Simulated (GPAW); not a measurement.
# SiC (Moissanite): convergence and level of theory in optics

How far do the settings move the optical read-outs of SiC (Moissanite)?

Method: DFT, PBE, plane-wave PAW (GPAW data sets), scalar-relativistic, RPA, optical limit, in GPAW 26.7.0.

**1. The starting structure**

It takes space group P6_3mc (No. 186, hexagonal). The conventional cell has a = 3.076 Å, b = 3.076 Å, c = 5.048 Å, α = 90.00°, β = 90.00°, γ = 120.00°. Nearest to Si lie 4 C at 1.87 to 1.94 Å. Nearest to C lie 4 Si at 1.87 to 1.94 Å. Farther neighbours are not listed.

**2. Ground state**

The self-consistent density comes first; it also tells whether there is a gap, which decides the occupations and the need for a Drude term.

This step: DFT, PBE, plane-wave PAW (GPAW data sets), scalar-relativistic, ground state (GPAW 26.7.0).

The input, gs.py:

```python
from ase import Atoms
from ase.dft.bandgap import bandgap
from gpaw import GPAW, PW, FermiDirac

atoms = Atoms(['Si', 'Si', 'C', 'C'],
              cell=[[3.075999999976, 0.000000000000, 0.000000000000],
                    [-1.537999999988, 2.663894142020, 0.000000000000],
                    [0.000000000000, 0.000000000000, 5.048000000000]],
              scaled_positions=[[0.666666666667, 0.333333333333, 0.500000000000],
                                [0.333333333333, 0.666666666667, 0.000000000000],
                                [0.666666666667, 0.333333333333, 0.885000000000],
                                [0.333333333333, 0.666666666667, 0.385000000000]],
              pbc=[True, True, True])
atoms.calc = GPAW(mode=PW(500), xc='PBE', kpts={'size': (8, 8, 5), 'gamma': True},
                  occupations=FermiDirac(0.05), maxiter=150, txt='gs.txt')
print('energy (eV)', atoms.get_potential_energy())
print('Fermi level (eV)', atoms.calc.get_fermi_level())
print('valence electrons', atoms.calc.get_number_of_electrons())
print('gap (eV)', bandgap(atoms.calc, output=None)[0])
print('direct gap (eV)', bandgap(atoms.calc, direct=True, output=None)[0])
atoms.calc.write('gs.gpw')
```

On the command line:

```sh
> OMP_NUM_THREADS=1 python gs.py
```

Numbers of over 12 decimals in the logs are rounded to 6 here.

The log of the run:

```text
__  _  _
 | _ |_)|_||  |
 |__||  | ||/\| - 26.7.0

Versions:
  Python: 3.12.14
  ASE:    3.29.0
  Numpy:  2.5.5
  Scipy:  1.18.1
  Libxc:  7.0.0

Input parameters:
  mode=PW(ecut=500.0),
  kpts=MonkhorstPack(size=(8, 8, 5), gamma=True),
  maxiter=150,
  occupations=Occupations(name='fermi-dirac', width=0.05, fixmagmom=False),
  xc=XC(name='PBE')

Diagonalizing LCAO Hamiltonian
Converting LCAO to pw mode

           C

[...]
|         12 |        16.104 |     0.000 |
|         13 |        17.246 |     0.000 |

Gap: 2.571 eV
Transition (v -> c):
  (s=0, k=0, n=7, [0.00, 0.00, 0.00]) -> (s=0, k=26, n=8, [0.38, 0.38, 0.00])
Direct/indirect transitions are different
Direct gap: 4.070 eV
Transition at: (s=0, k=37, n=7, [0.50, 0.50, 0.00])

--- standard output ---
energy (eV) -29.881277
Fermi level (eV) 10.004824
valence electrons 16.0
gap (eV) 2.571216
direct gap (eV) 4.069514
[key lines of the parts left out:]
Converged in 8 steps
Free energy:     -29.881277
dipole moment: (0.000010, -0.000009, -8.909883)  # |e|*Ang
```

The job ended after 9.1 s (1 thread of Arm Neoverse V1, shared host; peak memory 0.14 GiB).

This step gave:

```
energy                 : -29.88 eV
Fermi energy           : 10.00 eV
gap on the k-mesh      : 2.571 eV
direct gap on the mesh : 4.070 eV
electrons              : 16
```

There is a gap, 2.57 eV on this mesh (points off the mesh can give less), so no carriers' term is needed.

**3. Bands for the response**

At the fixed density, many empty bands are solved on the mesh of the response, since the spectrum sums over them.

This step: DFT, PBE, plane-wave PAW (GPAW data sets), scalar-relativistic, bands at fixed density (GPAW 26.7.0).

The input, nscf.py:

```python
from ase.dft.bandgap import bandgap
from gpaw import GPAW, FermiDirac

calc = GPAW('gs.gpw').fixed_density(kpts={'size': (12, 12, 6), 'gamma': True}, nbands=36, convergence={'bands': 30},
                                    occupations=FermiDirac(0.001), txt='nscf.txt')
print('gap (eV)', bandgap(calc, output=None)[0])
print('direct gap (eV)', bandgap(calc, direct=True, output=None)[0])
print('top band over the Fermi level (eV)', min(calc.get_eigenvalues(kpt=k)[29] for k in range(len(calc.get_ibz_k_points()))) - calc.get_fermi_level())
calc.write('full.gpw', mode='all')
```

On the command line:

```sh
> OMP_NUM_THREADS=1 python nscf.py
```

The log of the run:

```text
Diagonalizing LCAO Hamiltonian
Converting LCAO to pw mode
convergence criteria:
- Maximum integral of absolute [eigenst]ate change: 4e-08 eV^2 / valence electron
maximum number of iterations: 150

SCF iterations
|iter     |      energy | eigst |  dens |
|iter:   1||             | +3.01 |       |
|iter:   2||             | +1.45 |       |
|iter:   3||             | +0.03 |       |
[...]
|iter:  11||             | -6.73 |       |
|iter:  12||             | -7.24 |       |
|iter:  13||             | -7.68c|       |
SCF steps: 13
  __  _  _
 | _ |_)|_||  |
 |__||  | ||/\| - 26.7.0

Versions:
  Python: 3.12.14
  ASE:    3.29.0
  Numpy:  2.5.5
  Scipy:  1.18.1
  Libxc:  7.0.0

Input parameters:
  mode=PW(ecut=500.0),
  convergence={'bands': 30},
  gpts=array([16, 16, 27]),
  kpts=MonkhorstPack(size=(12, 12, 6), gamma=True),
  maxiter=150,
  nbands=36,
  occupations=Occupations(name='fermi-dirac', width=0.001, fixmagmom=False),
  parallel={},
  xc=XC(name='PBE')

--- standard output ---
gap (eV) 2.315038
direct gap (eV) 4.069514
top band over the Fermi level (eV) 24.595652
```

The job ended after 67 s (1 thread; peak memory 0.22 GiB).

Numbers from this step:

* gap on the k-mesh: 2.315 eV

**4. Dielectric function, RPA**

Local fields let the induced charge screen the field inside the cell, which as a rule lowers ε, most along directions where the density is uneven.

This step: DFT, PBE, plane-wave PAW (GPAW data sets), scalar-relativistic, RPA, optical limit (GPAW 26.7.0).

The input, df.py:

```python
from gpaw.response.df import DielectricFunction

df = DielectricFunction('full.gpw', frequencies={'type': 'nonlinear', 'domega0': 0.03, 'omega2': 8},
                        ecut=60,
                        eta=0.1,
                        nbands=30,
                        txt='df.txt')
for direction in ['x', 'z']:
    df.get_dielectric_function(xc='RPA', direction=direction, filename=f'df_{direction}.csv')
```

On the command line:

```sh
> OMP_NUM_THREADS=1 python df.py
```

The log of the run:

```text
Using integrator: PointIntegrator
NonLinearFrequencyDescriptor(from 0.000 to 45.857 eV, 454 points)
Nonperiodic BCs:  [False False False]
Using integrator: PointIntegrator
NonLinearFrequencyDescriptor(from 0.000 to 45.857 eV, 454 points)
Nonperiodic BCs:  [False False False]

Calculating chi0 body with:
    Ground state adapter containing:
    Number of spins: 1
    Number of kpoints: 864
    Number of irreducible kpoints: 100
    Number of completely occupied states: 8
    Number of partially occupied states: 8

    Linear response parametrization:
    q_c: [0.0, 0.0, 0.0]
[...]
Calculating chi0 optical extensions with:
    Ground state adapter containing:
    Number of spins: 1
    Number of kpoints: 864
    Number of irreducible kpoints: 100
    Number of completely occupied states: 8
    Number of partially occupied states: 8

    Linear response parametrization:
    Number of frequency points: 454
    Planewave cutoff: 60.0
    Number of bands: 30
    Number of planewaves: 37
    Broadening (eta): 0.1
Integrating chi0 head and wings.

Symmetries of q_c:
    Direct symmetries (Uq -> q): 6
    Indirect symmetries (TUq -> q): 6
In total 12 allowed symmetries.

100 groups of equivalent kpoints. 88.425926% reduction.

Integral kind: spectral function wings
```

Wall time 8.1 s (1 thread); peak memory 0.22 GiB.

Numbers from this step:

| Property | Result |
| --- | --- |
| electronic dielectric constant ε∞, mean over x, y and z (by symmetry where fewer were run) | 6.802 |
| main peak of Im epsilon, first axis | 6.269 eV |

The Im ε has structure finer than the step of the table below, so its rows give means over 1 eV, whole bins alone (the curve runs from 0 to 21.9 eV). Peaks (eV: height): E ∥ x 6.3: 17.6, 7.3: 16.4; E ∥ z 5.1: 10.5, 6.4: 23.0, 7.6: 16.3.

Values under the direct gap are tails of Lorentzian lines. Table of Im ε by photon energy; means over each step:

| photon energy (eV) | E ∥ x | E ∥ z |
| --- | --- | --- |
| 1 | 0.0215 | 0.0274 |
| 2 | 0.0497 | 0.0651 |
| 3 | 0.0987 | 0.139 |
| 4 | 0.237 | 0.434 |
| 5 | 1.96 | 5.81 |
| 6 | 11.9 | 14.6 |
| 7 | 14.7 | 13.8 |
| 8 | 11.0 | 10.9 |
| 9 | 8.90 | 7.92 |
| 10 | 5.54 | 5.02 |
| 11 | 4.40 | 3.41 |
| 12 | 2.93 | 3.04 |
| 13 | 2.21 | 2.25 |
| 14 | 1.86 | 1.63 |
| 15 | 1.33 | 1.07 |
| 16 | 0.988 | 0.963 |
| 17 | 0.706 | 0.638 |
| 18 | 0.539 | 0.596 |
| 19 | 0.469 | 0.444 |
| 20 | 0.310 | 0.361 |
| 21 | 0.242 | 0.351 |

**5. ALDA kernel**

The adiabatic LDA kernel adds short-range exchange and correlation to the response; in crystals it binds no excitons.

This step: DFT, PBE, plane-wave PAW (GPAW data sets), scalar-relativistic, linear-response TDDFT with the ALDA kernel, optical limit (GPAW 26.7.0).

Changes to df.py since step 4:

```diff
@@ -8,2 +8,2 @@
 for direction in ['x', 'z']:
-    df.get_dielectric_function(xc='RPA', direction=direction, filename=f'df_{direction}.csv')
+    df.get_dielectric_function(xc='ALDA', direction=direction, filename=f'df_{direction}.csv')
```

On the command line:

```sh
> OMP_NUM_THREADS=1 python df.py
```

The log of the run:

```text
Using integrator: PointIntegrator
NonLinearFrequencyDescriptor(from 0.000 to 45.857 eV, 454 points)
Nonperiodic BCs:  [False False False]
Using integrator: PointIntegrator
NonLinearFrequencyDescriptor(from 0.000 to 45.857 eV, 454 points)
Nonperiodic BCs:  [False False False]

Calculating chi0 body with:
    Ground state adapter containing:
    Number of spins: 1
    Number of kpoints: 864
    Number of irreducible kpoints: 100
    Number of completely occupied states: 8
    Number of partially occupied states: 8

    Linear response parametrization:
    q_c: [0.0, 0.0, 0.0]
[...]
Calculating chi0 optical extensions with:
    Ground state adapter containing:
    Number of spins: 1
    Number of kpoints: 864
    Number of irreducible kpoints: 100
    Number of completely occupied states: 8
    Number of partially occupied states: 8

    Linear response parametrization:
    Number of frequency points: 454
    Planewave cutoff: 60.0
    Number of bands: 30
    Number of planewaves: 37
    Broadening (eta): 0.1
Integrating chi0 head and wings.

Symmetries of q_c:
    Direct symmetries (Uq -> q): 6
    Indirect symmetries (TUq -> q): 6
In total 12 allowed symmetries.

100 groups of equivalent kpoints. 88.425926% reduction.

Integral kind: spectral function wings
```

The job ended after 12 s (1 thread; peak memory 0.4 GiB).

Read-outs, printed or worked out from the files:

| Item | Value |
| --- | --- |
| electronic dielectric constant ε∞, mean over x, y and z (by symmetry where fewer were run) | 6.939 |
| main peak of Im epsilon, first axis | 6.263 eV |

The Im ε, E ∥ x has structure finer than the step of the table below, so its rows give means over 1 eV, whole bins alone (the curve runs from 0 to 21.9 eV). Peaks (eV: height): base run 6.3: 17.6, 7.3: 16.4; ALDA kernel 6.3: 18.2, 7.3: 16.8.

The runs together, line E ∥ x. Im ε, E ∥ x against photon energy; means over each step:

| photon energy (eV) | base run | ALDA kernel |
| --- | --- | --- |
| 1 | 0.0215 | 0.0223 |
| 2 | 0.0497 | 0.0515 |
| 3 | 0.0987 | 0.103 |
| 4 | 0.237 | 0.248 |
| 5 | 1.96 | 2.07 |
| 6 | 11.9 | 12.5 |
| 7 | 14.7 | 15.0 |
| 8 | 11.0 | 11.2 |
| 9 | 8.90 | 9.08 |
| 10 | 5.54 | 5.58 |
| 11 | 4.40 | 4.41 |
| 12 | 2.93 | 2.93 |
| 13 | 2.21 | 2.18 |
| 14 | 1.86 | 1.79 |
| 15 | 1.33 | 1.27 |
| 16 | 0.988 | 0.941 |
| 17 | 0.706 | 0.670 |
| 18 | 0.539 | 0.513 |
| 19 | 0.469 | 0.444 |
| 20 | 0.310 | 0.289 |
| 21 | 0.242 | 0.232 |

ε∞ goes from 6.80 to 6.94 and the main peak hardly moves (6.269 to 6.263 eV), at about the same cost with the bands' step included (this step alone took 12 s, against 8.1 s).

**6. What came out**

| Property | Result |
| --- | --- |
| electronic dielectric constant ε∞, mean over x, y and z (by symmetry where fewer were run) (RPA) | 6.80 |
| main peak of Im epsilon, first axis | 6.27 eV |

In words: ε∞ moves in “ALDA kernel” (+2 %). On the mesh the gap is 2.32 eV and the least direct gap 4.07 eV, so on this mesh the band edges lie at different points. In the base spectrum excitons and phonon-assisted transitions are missing; PBE gaps are as a rule too small, which pulls the onset down and ε∞ up. The sum runs over mesh points, so small or evenly spaced maxima can still be ripples of the mesh. Besides steps told in other documents, this task had 1 run with a known fault of program or setting; those not told in a step above aren't shown.

[Machine, clock and banner lines and Python warnings are left out of the logs.]

[Logs are printed without paths, hosts, clocks, repeated set-up lines and the standing remarks that a program may print on its own settings, such as how far it seeks lower states.]

[Hosts, paths, dates, database ids (printed as entryN), source tags and the programs' standing remarks are cut or masked in the printed files.]
